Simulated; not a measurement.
# Br_N (0) in a 54-atom cell of GaN (F-43m), part 2 of 2

How does the lattice of GaN (F-43m) respond to Br_N at charge 0, and which states lie at the filling edge? The model is a cell of 54 host atoms with 1 N taken out and 1 Br put in.

Plane-wave PAW DFT, r2SCAN; relaxation and single points of a defect supercell.

So far: The structure; Relaxing the atoms, r2SCAN.

### 3. Single point

Level of this step: plane-wave PAW DFT, r2SCAN; single point of a neutral defect supercell on the structure relaxed with r2SCAN; PAW set soft_1.

This run also reports how far each state near the gap is spread.

Contents of q0.point/input.yaml:

```yaml
crystal:
  checkpoint: "../q0.relax.run"
  host: checkpoint
basis:
  ecutwfc: 500
  xc_grid: 2
hamiltonian:
  xc: r2scan
  pseudopotentials: { kind: paw, paw: { folder: soft_1 } }
kpoints:
  mp_grid: { grid: [2, 2, 2], shift: [0.5, 0.5, 0.5] }
scf:
  occupations: { method: fixed }
  max_iter: 60
output:
  forces: true
  eigenvalues: true
  charged_corrections:
    epsilon: 6.0
    static_epsilon: 10.56
    defect_position: [0.416667, 0.416667, 0.416667]
  eigenstates: { localisation: true }
  populations: true
  band_densities: [{ bands: [v1, v1] }, { bands: [c1, c1] }]
  write_density: true
  write_potential: true
  volumetric_format: npy
checkpoint:
  read: "../q0.relax.run"
  write: "../q0.point.run"
  compress: false
  write_wavefunctions: false
  write_every: 100000
```

Started as:

```console
dft run input.yaml --threads 4 --pin off --max-ram 15073MiB --backend cpu --events-out ev --progress --plain --runs-dir out
```

Numbers of over 12 decimals in the logs are rounded to 6 here.

Output:

```text
[...]
Warning: at least one further symmetry operation maps every atom of the structure, as the run holds it, onto an atom to within 2.38e-5 (fractional), and is not used: no operation is sought that the atoms, as the run holds them, miss by more than 2.00e-5, [...]
crystal.checkpoint: the structure is that of <dir>, a `relax` run, at its step 16: its result, under r2scan at a charge of 0 e; 54 atoms read, 0 with a starting moment; crystal.structure_sha256 for this input is
[...]
Crystal: 54 atoms, lattice volume = 614.353 Å³
Basis set: ecut = 500 eV, 15593 PW (Γ), exchange–correlation on 144×144×144 points (8 copies of the dense FFT grid, shifted against one another)
Bands: 298, of which v1, the nominal top of the filled ones, is band 244 counted from 1 (243 counted from 0)
Symmetry: 1 space group operations
[...]
k-points: 4 of 8 (time reversal used)
[...]
SCF iter   1: F=—  HF=-115163.386111 eV  |F-HF|=—  |Δ(HF+E_count)|=         —  Δρ=1.60e-6  dr2=1.62e-8  dr2_τ=3.23e-10  ethr=1.05e-11  ⟨swp⟩=3.0  Hψ=2935  notcnv=0
[...]
SCF iter   2: F=-115163.386111 eV  HF=-115163.386111 eV  |F-HF|=8.73e-10  |Δ(HF+E_count)|=   1.99e-9  Δρ=1.04e-6  dr2=7.12e-9  dr2_τ=1.21e-10  ethr=3.31e-12  ⟨swp⟩=7.0  Hψ=6092  notcnv=0
SCF 1 converged in 2 iterations: F = -115163.386111 eV  dr2 = 7.12e-9
[...]
SCF converged after 2 iterations
Free energy (F): -115163.386111 eV
[...]
Internal energy: -115163.386111 eV  (E = F + TS)
E sigma→0 (E₀):  -115163.386111 eV
Fermi energy:    12.610410 eV
[...]
--- Forces (eV/Å), atoms counted from 1 ---
  atom   1  Ga     0.00010663     0.00032740    -0.00194931
  atom   2  N     -0.00090215    -0.00098787    -0.00273214
  [... 7 atoms left out ...]
  atom  10  N     -0.00200112    -0.00240853    -0.00111148
  [... 5 atoms left out ...]
  atom  16  N      0.00137886    -0.00284783     0.00146789
  [... 10 atoms left out ...]
  atom  27  Ga    -0.00262496    -0.00353425     0.00587889
  atom  28  Br    -0.00557163    -0.00640914     0.00610726
  atom  29  Ga     0.00225595     0.00158757    -0.00133064
  [... 3 atoms left out ...]
  atom  33  Ga    -0.00478001    -0.00337743     0.00336106
  atom  34  N      0.00197457    -0.00200765     0.00313514
  [... 5 atoms left out ...]
  atom  40  N     -0.00294415     0.00146711     0.00139862
  [... 4 atoms left out ...]
  atom  45  Ga    -0.00316990    -0.00549940     0.00363396
  atom  46  N     -0.00185738     0.00185541     0.00299301
  [... 8 atoms left out ...]
  max |Σ_I F_I| component: 3.07e-3 eV/Å
--- Band table (eV) ---
[...]
[... further k-points left out ...]
--- Löwdin populations: 54 sites ---
  site symbol       q [e]
     0     Ga     12.1678
     1      N      5.8165
  [... 7 atoms left out ...]
     9      N      5.8128
  [... 5 atoms left out ...]
    15      N      5.8127
  [... 10 atoms left out ...]
    26     Ga     12.2505
    27     Br      6.7146
    28     Ga     12.4943
  [... 3 atoms left out ...]
    32     Ga     12.2498
    33      N      5.8123
  [... 5 atoms left out ...]
    39      N      5.8127
  [... 4 atoms left out ...]
    44     Ga     12.2498
    45      N      5.8123
  [... 8 atoms left out ...]
  spilling = 0.001836 (of n_electrons = 488.000000)
--- Band densities, each state counted as filled ---
  window                                       electrons  max residual (eV)  cut levels
  bands: [v1, v1]                               2.000000             1.1e-9           0
  bands: [c1, c1]                               2.000000             1.8e-5           0
```

Elapsed: 60 s, on 4 threads of Arm Neoverse V1, shared host; peak memory 4.3 GiB; 3.9 min of CPU time.

States next to the filling edge at the first k-point, on the run's own zero (eigenstates.tsv). The participation number counts the atoms that a state is spread over, of 54; bands count from 0.

| spin | band | energy (eV) | occupation | participation | largest share on | share |
| --- | --- | --- | --- | --- | --- | --- |
| both | 238 | 9.050 | 2.00 | 26.5 | N12 | 0.08 |
| both | 239 | 9.205 | 2.00 | 31.0 | N30 | 0.07 |
| both | 240 | 9.224 | 2.00 | 25.8 | N12 | 0.09 |
| both | 241 | 9.617 | 2.00 | 35.2 | N12 | 0.04 |
| both | 242 | 9.642 | 2.00 | 32.0 | N12 | 0.05 |
| both | 243 | 12.178 | 2.00 | 25.7 | Ga29 | 0.13 |
| both | 244 | 12.956 | 0.00 | 34.0 | Ga29 | 0.11 |
| both | 245 | 13.941 | 0.00 | 36.7 | Ga27 | 0.07 |
| both | 246 | 14.100 | 0.00 | 32.5 | Ga33 | 0.08 |
| both | 247 | 14.232 | 0.00 | 43.8 | Ga27 | 0.06 |
| both | 248 | 14.512 | 0.00 | 41.3 | Br28 | 0.05 |

Under r2SCAN at the first k-point of a 2×2×2 shifted mesh, the highest filled state is spread over 26 of 54 atoms, and the lowest empty one, 0.78 eV above it, is spread over 34 of 54 atoms.

Löwdin populations of the atoms near the centre, and their excess over far atoms of the same element, which can also hold differences between inequivalent host sites (the log counts sites from 0):

| atom | distance from the centre (Å) | electrons | excess |
| --- | --- | --- | --- |
| Br28 | 0.12 | 6.715 | - |
| Ga33 | 2.35 | 12.250 | 0.066 |
| Ga45 | 2.35 | 12.250 | 0.066 |
| Ga27 | 2.35 | 12.251 | 0.067 |
| Ga29 | 2.69 | 12.494 | 0.311 |
| N34 | 3.20 | 5.812 | 0.001 |
| N46 | 3.20 | 5.812 | 0.001 |
| N16 | 3.20 | 5.813 | 0.002 |

Smooth density of the highest filled band in the ac plane at fractional y = 0.417, through the centre, with atoms of N and Br within 0.45 Å of it.

Ten even steps from '_' (0.00 Å⁻³) to '@' (0.23 Å⁻³), each cell a mean:
```
______________________________________________________
______________________________________________________
______________________________________________________
__________..__________________________________________
__====..__________..++--______________________________
__::@@**__________..%%%%______________________________
__....--..__________::--______________________________
______________________________________________________
______________________________________________________
______________________________________________________
______________________________________________________
______________________________________________________
______________________________________________________
______________________________________________________
______________________________________________________
______________________________________________________
______________________________________________________
______________________________________________________
______________________________________________________
______________________________________________________
______________________________________________________
__..--..______________________________________________
__::****..____________________________________________
____......____________________________________________
```
Columns run along a (9.5 Å), rows up along c (9.5 Å). Atoms in or near the plane, at fractional coordinates: N at (0.08, 0.09), N at (0.08, 0.42), N at (0.07, 0.74), N at (0.42, 0.08), Br at (0.41, 0.43), N at (0.42, 0.74), N at (0.76, 0.08), N at (0.75, 0.42), N at (0.75, 0.75).

Smooth density of the lowest empty band in the ac plane at fractional y = 0.417, through the centre, with atoms of N and Br within 0.45 Å of it.

Ten even steps from '0' (0.000 Å⁻³) to '9' (0.059 Å⁻³), each cell a mean:
```
000000000000000011100000000
000000000000000001100000000
000000000000000000000000000
000000000000000000000000000
132000000142000000133000000
125300000045100000034200000
022100000011220000012310000
001000000000110000000100000
000000000000000000000000000
000000000000000000000000000
000000000000000000000000000
000000000000000000000000000
121000000000000000011000000
033200000000000000023300000
027710000000000000028930000
001210000000000000001320000
000000000000000000000000000
000000000000000000000000000
000000000000000000000000000
110000000000000000000000000
264100000243000000144100000
166300000288400000159710000
024310000035410010013630000
000000000001100011000110000
```
Columns run along a (9.5 Å), rows up along c (9.5 Å). Atoms in or near the plane, at fractional coordinates: N at (0.08, 0.09), N at (0.08, 0.42), N at (0.07, 0.74), N at (0.42, 0.08), Br at (0.41, 0.43), N at (0.42, 0.74), N at (0.76, 0.08), N at (0.75, 0.42), N at (0.75, 0.75).

Electrostatic potential energy in the ac plane at fractional y = 0.417, through the centre, with atoms of N and Br within 0.45 Å of it. With pseudopotentials it is smooth inside the atoms' cores, unlike the true potential.

Values in eV, 13 rows by 16 columns, each cell a mean:
```
  2   7  12   8   3   2   7  12  11   3   6   2  10  12   8   3
  4   8  12  12   9   5   7  13  14  12   6   4  11  14  13   9
-16 -17   8   7   8   4 -23  -5  13  13   8 -22 -12  11  13  11
 -8 -35  -9   6   1   6 -19 -32   2   3   5 -13 -35  -2   4   4
  3   6   9  12   7   8  11   7   9   3   7   3   6   9   3   7
  2   8  13  14  10   5   7  13  14   9   4   3  10  13  11   5
 -6  -5  12  13   7 -25 -35  -9  11  13  10 -10   0  13  13  12
-12 -40 -10  11   9 -14 -43 -41  -2  10   9 -23 -38   0   7   7
  3  -3  -1   4   1   4  -6 -17   0   6   1   2  -6   3   2   5
  2   8  12   7   0   0   8  11  11   9   2   0   5  12   9   4
 -1   3  13  12   9   4   5  13  14  13  10   1   6  12  13  11
-17 -38  -3  11  11  -1 -34 -13  11  11   9 -25 -28   6  11  11
  3 -12  -5   5   2   4 -13 -23   4   1   3  -3 -25  -4   5   2
```
Columns run along a (9.5 Å; values clipped at the 3rd and 97th percentile), rows up along c (9.5 Å). Atoms in or near the plane, at fractional coordinates: N at (0.08, 0.09), N at (0.08, 0.42), N at (0.07, 0.74), N at (0.42, 0.08), Br at (0.41, 0.43), N at (0.42, 0.74), N at (0.76, 0.08), N at (0.75, 0.42), N at (0.75, 0.75).

From the caveats of place-levels on the r2SCAN run of this state at a 2×2×2 shifted mesh, each cut to its opening words:

- charge 0: a band-filling correction moves a carrier to the host's band edge, which changes its energy by -0.344 eV

### 4. Summary of results

| Quantity | Value |
| --- | --- |
| charge | 0 |
| total moment | none, the run has no spin polarisation |
| energy gained in the first finished relaxation of this state as set up | 9.23 eV, from the randomly displaced start |
| largest displacement from the ideal sites | 0.75 Å |
| neighbours of Br28 | Ga 2.39, Ga 2.39, Ga 2.39, Ga 2.57, N 3.11, N 3.11, N 3.11 Å |
| move of Br28 off its site | 0.12 Å |
| highest filled state at the first k-point | spread over 26 of 54 atoms |
| lowest empty state at the first k-point | 0.78 eV above it, spread over 34 of 54 atoms |

In words: At charge 0 the cell relaxes by 9.23 eV from its start (a figure that depends in part on that start) in its first finished relaxation; after the last one (r2SCAN) atoms stand up to 0.75 Å from the ideal sites; at the first k-point the highest filled state is spread over 26 of 54 atoms and the lowest empty one lies 0.78 eV above it. place-levels (r2SCAN) holds charge 0 at 0 μB (lowest) and 2 μB (0.29 eV over the lowest), and puts (+1/0) at 2.97 eV (with band filling) (no change of the lowest state) and (0/−1) at 2.60 eV (with band filling) (no change of the lowest state) above the valence top, with a gap of 2.17 eV. The energy fell by 9.231 eV from the randomly displaced start; against the sites as typed, Ga29 ends farthest off, by 0.75 Å, once the mean shift is taken out. Under r2SCAN at a 2×2×2 shifted mesh, the place-levels run that reads this state adds a band-filling term of -0.34 eV, which it does where it finds carriers beyond a band edge of the host. What this leaves open: r2SCAN makes the gap too small and tends to spread out bound carriers.

[Logs are printed without paths, hosts, clocks, repeated set-up lines and the standing remarks that a program may print on its own settings, such as how far it seeks lower states.]

[Hosts, paths, dates, database ids (printed as entryN), source tags and the programs' standing remarks are cut or masked in the printed files.]

[A defect's name tells the site on which it was built; relaxed atoms can leave that site.]

[For some hosts the program warned that the k-mesh of the response run may be too coarse for force constants and the static dielectric constant; such warnings are not shown here.]
